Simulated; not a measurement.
# O_i (8-fold void) (−2) in a 54-atom cell of CaO (Fm-3m), part 2 of 2

Wanted: the geometry of O_i (8-fold void) at charge −2 in CaO (Fm-3m), and the states that it brings. We take a cell of 54 host atoms with 1 O put in.

Plane-wave PAW DFT, r2SCAN; relaxation and single points of a defect supercell at fixed charge in a uniform background.

So far: The structure; Geometry, r2SCAN.

## Step 2: Geometry, r2SCAN (continued)

Level of this step: plane-wave PAW DFT, r2SCAN; relaxation of all atoms of a defect supercell at fixed charge in a uniform background; PAW set soft_1.

Relaxation path:

```csv
step,energy less that of the first step (eV),largest force component (eV/Å)
1,0.0000,3.2637
2,-2.5734,1.3775
3,-3.3296,0.6355
4,-3.4522,0.4860
5,-3.5304,0.4337
6,-3.5558,0.2121
7,-3.5670,0.0752
8,-3.5682,0.0662
9,-3.5692,0.0393
10,-3.5689,0.0421
11,-3.5705,0.0079
```

Relaxation step 10 was tried and not accepted.

The atoms that moved most (Å, from the sites as typed, ahead of the random displacement, the mean shift of all atoms taken out):

```csv
atom,dx,dy,dz,length
O55,-0.251,0.288,-0.255,0.459
O12,-0.257,0.223,-0.253,0.424
O18,0.193,0.100,0.193,0.291
O54,0.177,-0.174,-0.096,0.266
O16,-0.096,-0.173,0.176,0.265
Ca5,-0.091,0.095,-0.092,0.161
Ca13,0.111,0.043,-0.057,0.132
Ca35,-0.056,0.042,0.107,0.128
```

The largest force component ends at 0.0079 eV/Å, within the tolerance of 0.02 eV/Å. The energy fell by 3.57 eV, counted from the randomly displaced start.

Neighbours of O55 at the end:

```csv
atom,distance (Å)
O12,2.042
Ca13,2.085
Ca35,2.086
Ca17,2.095
Ca5,2.374
O18,2.536
O54,2.547
O16,2.550
```

## Step 3: Single point

Defect states can disperse in a cell of this size, so the energy is taken again at a 2×2×2 shifted mesh, on the relaxed structure. This run also reports how far each state near the gap is spread, and the spin density at the nuclei.

The sampling is now a 2×2×2 shifted mesh.

File qm2_M2.point/input.yaml:

```yaml
crystal:
  checkpoint: "../qm2_M2.relax.run"
  host: checkpoint
total_charge: -2
basis:
  ecutwfc: 500
  xc_grid: 2
hamiltonian:
  xc: r2scan
  pseudopotentials: { kind: paw, paw: { folder: soft_1 } }
kpoints:
  mp_grid: { grid: [2, 2, 2], shift: [0.5, 0.5, 0.5] }
magnetization:
  spin_polarized: true
  initial_magnetization: 2
  spin_locking: { lock_magnetization: hard }
scf:
  occupations: { method: fermi_dirac, width: 0.01 }
  max_iter: 60
output:
  forces: true
  eigenvalues: true
  charged_corrections:
    epsilon: 3.85
    static_epsilon: 16.67
    defect_position: [0.083333, 0.75, 0.75]
  eigenstates: { localisation: true }
  populations: true
  efg: {}
checkpoint:
  read: "../qm2_M2.relax.run"
  write: "../qm2_M2.point.run"
  compress: false
  write_wavefunctions: false
  write_every: 100000
```

Started as:

```console
dft run input.yaml --threads 4 --pin off --max-ram 15073MiB --backend cpu --events-out ev --progress --plain --runs-dir out
```

Numbers of over 12 decimals in the logs are rounded to 6 here.

The log of the run:

```text
[...]
crystal.checkpoint: the structure is that of <dir>, a `relax` run, at its step 11: its result, under r2scan at a charge of -2 e; 55 atoms read, 0 with a starting moment; crystal.structure_sha256 for this input is
[...]
Crystal: 55 atoms, lattice volume = 744.345 Å³
Basis set: ecut = 500 eV, 18883 PW (Γ), exchange–correlation on 150×150×150 points (8 copies of the dense FFT grid, shifted against one another)
Bands: 276, of which v1, the nominal top of the filled ones, is band 220 counted from 1 (219 counted from 0)
Symmetry: 1 space group operations
[...]
k-points: 4 of 8 (time reversal used)
[...]
Stability of the state it starts from, as read at its close in the collinear treatment: not read, because the mixer in use, unlike msr1, does not test its closes by its own steps (another_mixer); its run was given moments
Starting moments: Σ|m| = 2 μB on 55 of 55 sites; this step starts from the density that it was given
[...]
SCF iter   9: F=-65182.819308 eV  HF=-65182.819308 eV  |F-HF|=1.79e-8  |Δ(HF+E_count)|=   3.01e-8  Δρ=2.29e-6 (↑2.29e-6 ↓2.21e-6)  dr2=8.05e-8  dr2_τ=2.15e-9  dr2_m=1.14e-9  M=2.000 μB ∫|m|=2.172 μB  ethr=2.27e-11  ⟨swp⟩=16.4  Hψ=11119  notcnv=0
SCF 1 converged in 9 iterations: F = -65182.819308 eV  dr2 = 8.05e-8
[...]
this state was not tested for a lower state beside it, because the mixer in use, unlike msr1, does not test its closes by its own steps (another_mixer; see scf.mixing.algorithm and scf.lower_state_search)
SCF converged after 9 iterations
Magnetization: 2.0000 μB (221.0000 up, 219.0000 down)
Absolute magnetization: 2.1770 μB (∫|ρ↑−ρ↓|, with the PAW one-centre terms)
[...]
Per-site moments (μB) at R_I (Å): [(0.012390, 0.922665), (0.00469888, 0.982790), (0.011370, 0.927739), [... 52 left out ...]
Free energy (F): -65182.819308 eV
[...]
Internal energy: -65182.818046 eV  (E = F + TS)
E sigma→0 (E₀):  -65182.818677 eV
Entropy (-TS):   -0.001262 eV (-0.023 meV/atom)
Fermi energy:    11.246429 (↑ 12.193270, ↓ 9.239560) eV
[...]
--- Forces (eV/Å), atoms counted from 1 ---
  atom   1  Ca     0.00824109     0.00948559     0.02304324
  atom   2  O      0.02720599    -0.01696849    -0.03335848
  [... 2 atoms left out ...]
  atom   5  Ca     0.00017293     0.00334074     0.00176563
  [... 6 atoms left out ...]
  atom  12  O      0.03075443    -0.02999472     0.02832041
  atom  13  Ca    -0.06846279     0.02333784     0.01040730
  [... 2 atoms left out ...]
  atom  16  O     -0.03336575     0.00591381    -0.00049736
  atom  17  Ca     0.01688704    -0.02132180     0.01312704
  atom  18  O     -0.04308487    -0.03346146    -0.04621445
  [... 12 atoms left out ...]
  atom  31  Ca     0.00494594     0.02239980     0.00162555
  [... 3 atoms left out ...]
  atom  35  Ca     0.01491303     0.01919874    -0.06703727
  [... 18 atoms left out ...]
  atom  54  O      0.00381709     0.00381487    -0.03713621
  atom  55  O      0.02879452    -0.00531511     0.03548836
  max |Σ_I F_I| component: 5.91e-2 eV/Å
--- PAW observables at the nuclei: V_zz in 10²¹ V/m², potentials from the cell's mean, atoms counted from 1 ---
  [... 8 lines on atoms farther from the defect left out ...]
  atom   5  Ca V_zz =    -0.939793   η = 0.0103   by run symmetry: allowed
            electrostatic potential = -2216.647945 V   contact ρ = 41613.631256 e/Å³   contact ρ_s (e/Å³): all electrons +0.080198, valence +0.114089
  [... 12 lines on atoms farther from the defect left out ...]
  atom  12  O  V_zz =    +8.910418   η = 0.0013   by run symmetry: allowed
[...]
atom  13  Ca V_zz =    -5.888206   η = 0.1060   by run symmetry: allowed
[...]
atom  16  O  V_zz =    -2.000351   η = 0.2315   by run symmetry: allowed
[...]
atom  17  Ca V_zz =    -5.735818   η = 0.0999   by run symmetry: allowed
[...]
atom  18  O  V_zz =    -1.939561   η = 0.2923   by run symmetry: allowed
[...]
atom  31  Ca V_zz =    -1.662085   η = 0.2203   by run symmetry: allowed
[...]
atom  35  Ca V_zz =    -5.861172   η = 0.1074   by run symmetry: allowed
[...]
atom  54  O  V_zz =    -2.001096   η = 0.2356   by run symmetry: allowed
[...]
atom  55  O  V_zz =   +15.854670   η = 0.0076   by run symmetry: allowed
[...]
--- Charged-cell corrections in eV (Makov–Payne, q = -2.000 e, ε = 3.850 of the electrons, 16.670 with the ions) ---
[...]
E_corr1          = +2.383980  (monopole, q²α_M/2εL)
  F Makov-Payne    = n/a  (the rows are of the electrons' constant alone; dft place-levels tells what screens the charge)
[...]
--- Band table (eV; the first three rows and the last of 8) ---
[...]
[... further k-points left out ...]
--- Löwdin populations: 55 sites ---
  site symbol       q [e]    m [muB]
     0     Ca      8.3345     0.0011
     1      O      7.3709     0.0031
  [... 2 atoms left out ...]
     4     Ca      8.3354     0.0014
  [... 6 atoms left out ...]
    11      O      7.1219     0.4188
    12     Ca      8.3226    -0.0024
  [... 2 atoms left out ...]
    15      O      7.3581     0.0137
    16     Ca      8.3231    -0.0025
    17      O      7.3552     0.0172
  [... 12 atoms left out ...]
    30     Ca      8.3359     0.0011
  [... 3 atoms left out ...]
    34     Ca      8.3227    -0.0024
  [... 18 atoms left out ...]
    53      O      7.3578     0.0142
    54      O      7.0449     0.5453
  spilling = 0.020812 (of n_electrons = 440.000000)
```

Run time: 4 min. Hardware: 4 threads of Arm Neoverse V1, shared host; peak memory 5.4 GiB; 15 min of CPU time.

The column dr2 measures how far the density is from self-consistency, as an energy; F and HF (Harris–Foulkes) agree once it is small.

Under r2SCAN at a 2×2×2 shifted mesh the largest force component on this structure is 0.07 eV/Å.

From eigenstates.tsv, first k-point; energies on the run's zero. The participation number counts the atoms that a state is spread over, of 55; bands count from 0.

```csv
spin,band,energy (eV),occupation,participation,largest share on,share
down,213,7.205,1.00,20.5,O54,0.11
down,214,7.319,1.00,17.8,O18,0.11
down,215,7.395,1.00,26.5,O18,0.07
down,216,7.395,1.00,22.2,O16,0.09
down,217,8.058,1.00,4.3,O55,0.39
down,218,8.111,1.00,4.2,O55,0.39
down,219,10.342,0.00,3.2,O55,0.44
down,220,12.227,0.00,45.5,Ca51,0.03
down,221,12.278,0.00,44.1,Ca5,0.04
down,222,12.354,0.00,44.4,Ca51,0.04
down,223,12.706,0.00,43.9,Ca39,0.04
up,215,7.357,1.00,23.6,O18,0.10
up,216,7.366,1.00,28.5,O18,0.07
up,217,7.843,1.00,4.8,O55,0.32
up,218,7.886,1.00,4.6,O55,0.32
up,219,8.303,1.00,4.1,O55,0.36
up,220,12.167,0.93,45.4,Ca51,0.03
up,221,12.219,0.07,44.4,Ca5,0.03
up,222,12.294,0.00,43.8,Ca51,0.04
up,223,12.649,0.00,43.8,Ca39,0.04
up,224,12.679,0.00,44.8,Ca39,0.04
up,225,12.844,0.00,41.1,Ca43,0.05
```

Under r2SCAN at the first k-point of a 2×2×2 shifted mesh, the highest filled state is spin up, spread over 45 of 55 atoms, and the lowest empty one, 1.83 eV below it, is spin down, spread over 3 of 55 atoms.

Valence electrons by atom (Löwdin), nearest atoms first, with the excess over far atoms of the same element, which can also hold differences between inequivalent host sites (the log counts sites from 0):

```csv
atom,distance from the centre (Å),electrons,excess
O55,0.46,7.045,-0.329
Ca5,1.91,8.335,-0.001
Ca17,2.18,8.323,-0.013
Ca35,2.19,8.323,-0.014
Ca13,2.20,8.323,-0.014
O16,2.33,7.358,-0.016
O54,2.34,7.358,-0.016
O18,2.35,7.355,-0.019
```

The largest moments in the atoms' spheres: O55 0.49, O12 0.38, Ca5 0.03, O18 0.02, Ca51 0.02, Ca53 0.02 μB.

Contact couplings A = (2/3) μ0 ge μB gN μN ρs / (2S h), for each element's most abundant magnetic isotope:

```csv
atom,isotope,distance from the centre (Å),contact spin density (e/Å³),A (MHz)
O12,17O,2.50,1.42,-63.8
O55,17O,0.46,1.01,-45.2
Ca17,43Ca,2.18,-0.115,2.6
Ca35,43Ca,2.19,-0.115,2.6
Ca13,43Ca,2.20,-0.114,2.5
O18,17O,2.35,0.0494,-2.2
Ca5,43Ca,1.91,0.0802,-1.8
O54,17O,2.34,0.0378,-1.7
O16,17O,2.33,0.0360,-1.6
Ca19,43Ca,6.20,-0.0431,1.0
```

From the caveats of place-levels on the r2SCAN run of this state at a 2×2×2 shifted mesh, each cut to its opening words:

- charge −2 (2 μB): it parts from the run at its places by a charge that spreads by about 1.9 Å along one vector (1.4 Å or more is wide), by the spins about the atoms, where the [...]
- charge −2 (2 μB): its displacements don't fall off away from the defect: farther atoms stand 0.02 Å off the host's places
- charge −2 (2 μB): its moments are held at its close (magnetization.spin_locking), by a field of 0.934 eV a Bohr magneton, and its energy and levels are of the state that this [...]
- charge −2 (2 μB): flagged: stability check not made

## Step 4: Results

```yaml
charge: −2
total_moment: 2.00 μB, locked in the input
energy_over_the_lowest_state_of_this_charge_uncorrected: 2.70 eV
energy_gained_in_the_first_finished_relaxation_of_this_state_as_set_up: 3.57 eV, from the start as set up
largest_displacement_from_the_places_given_at_the_start: 0.46 Å
neighbours_of_o55: O 2.04, Ca 2.09, Ca 2.09, Ca 2.10, Ca 2.37, O 2.54, O 2.55, O 2.55 Å
highest_filled_state_at_the_first_k_point: spin up, spread over 45 of 55 atoms
lowest_empty_state_at_the_first_k_point: 1.83 eV below it, spin down, spread over 3 of 55 atoms
largest_moment_in_an_atom_s_sphere: 0.49 μB on O55
```

**Reading.** At charge −2 the cell relaxes by 3.57 eV from its start (a figure that depends in part on that start) in its first finished relaxation; after the last one (r2SCAN) atoms stand up to 0.46 Å from the places given at the start; at the first k-point the highest filled state is spread over 45 of 55 atoms and the lowest empty one lies 1.83 eV below it. place-levels (r2SCAN) holds charge −2 at 0 μB (lowest) and 2 μB (2.51 eV over the lowest), and puts (−1/−2) at 2.32 eV (no change of the lowest state) above the valence top, with a gap of 4.20 eV. Another run of this charge, with another spin or start, lies 2.70 eV lower under r2SCAN at a 2×2×2 shifted mesh, so this is not the ground state. The energy fell by 3.571 eV from the randomly displaced start; against the sites as typed, O55 ends farthest off, by 0.46 Å, once the mean shift is taken out. Limits: r2SCAN makes the gap too small and tends to spread out bound carriers.

[Logs are printed without paths, hosts, clocks, repeated set-up lines and the standing remarks that a program may print on its own settings, such as how far it seeks lower states.]

[Hosts, paths, dates, database ids (printed as entryN), source tags and the programs' standing remarks are cut or masked in the printed files.]

[A defect's name tells the site on which it was built; relaxed atoms can leave that site.]

[For some hosts the program warned that the k-mesh of the response run may be too coarse for force constants and the static dielectric constant; such warnings are not shown here.]
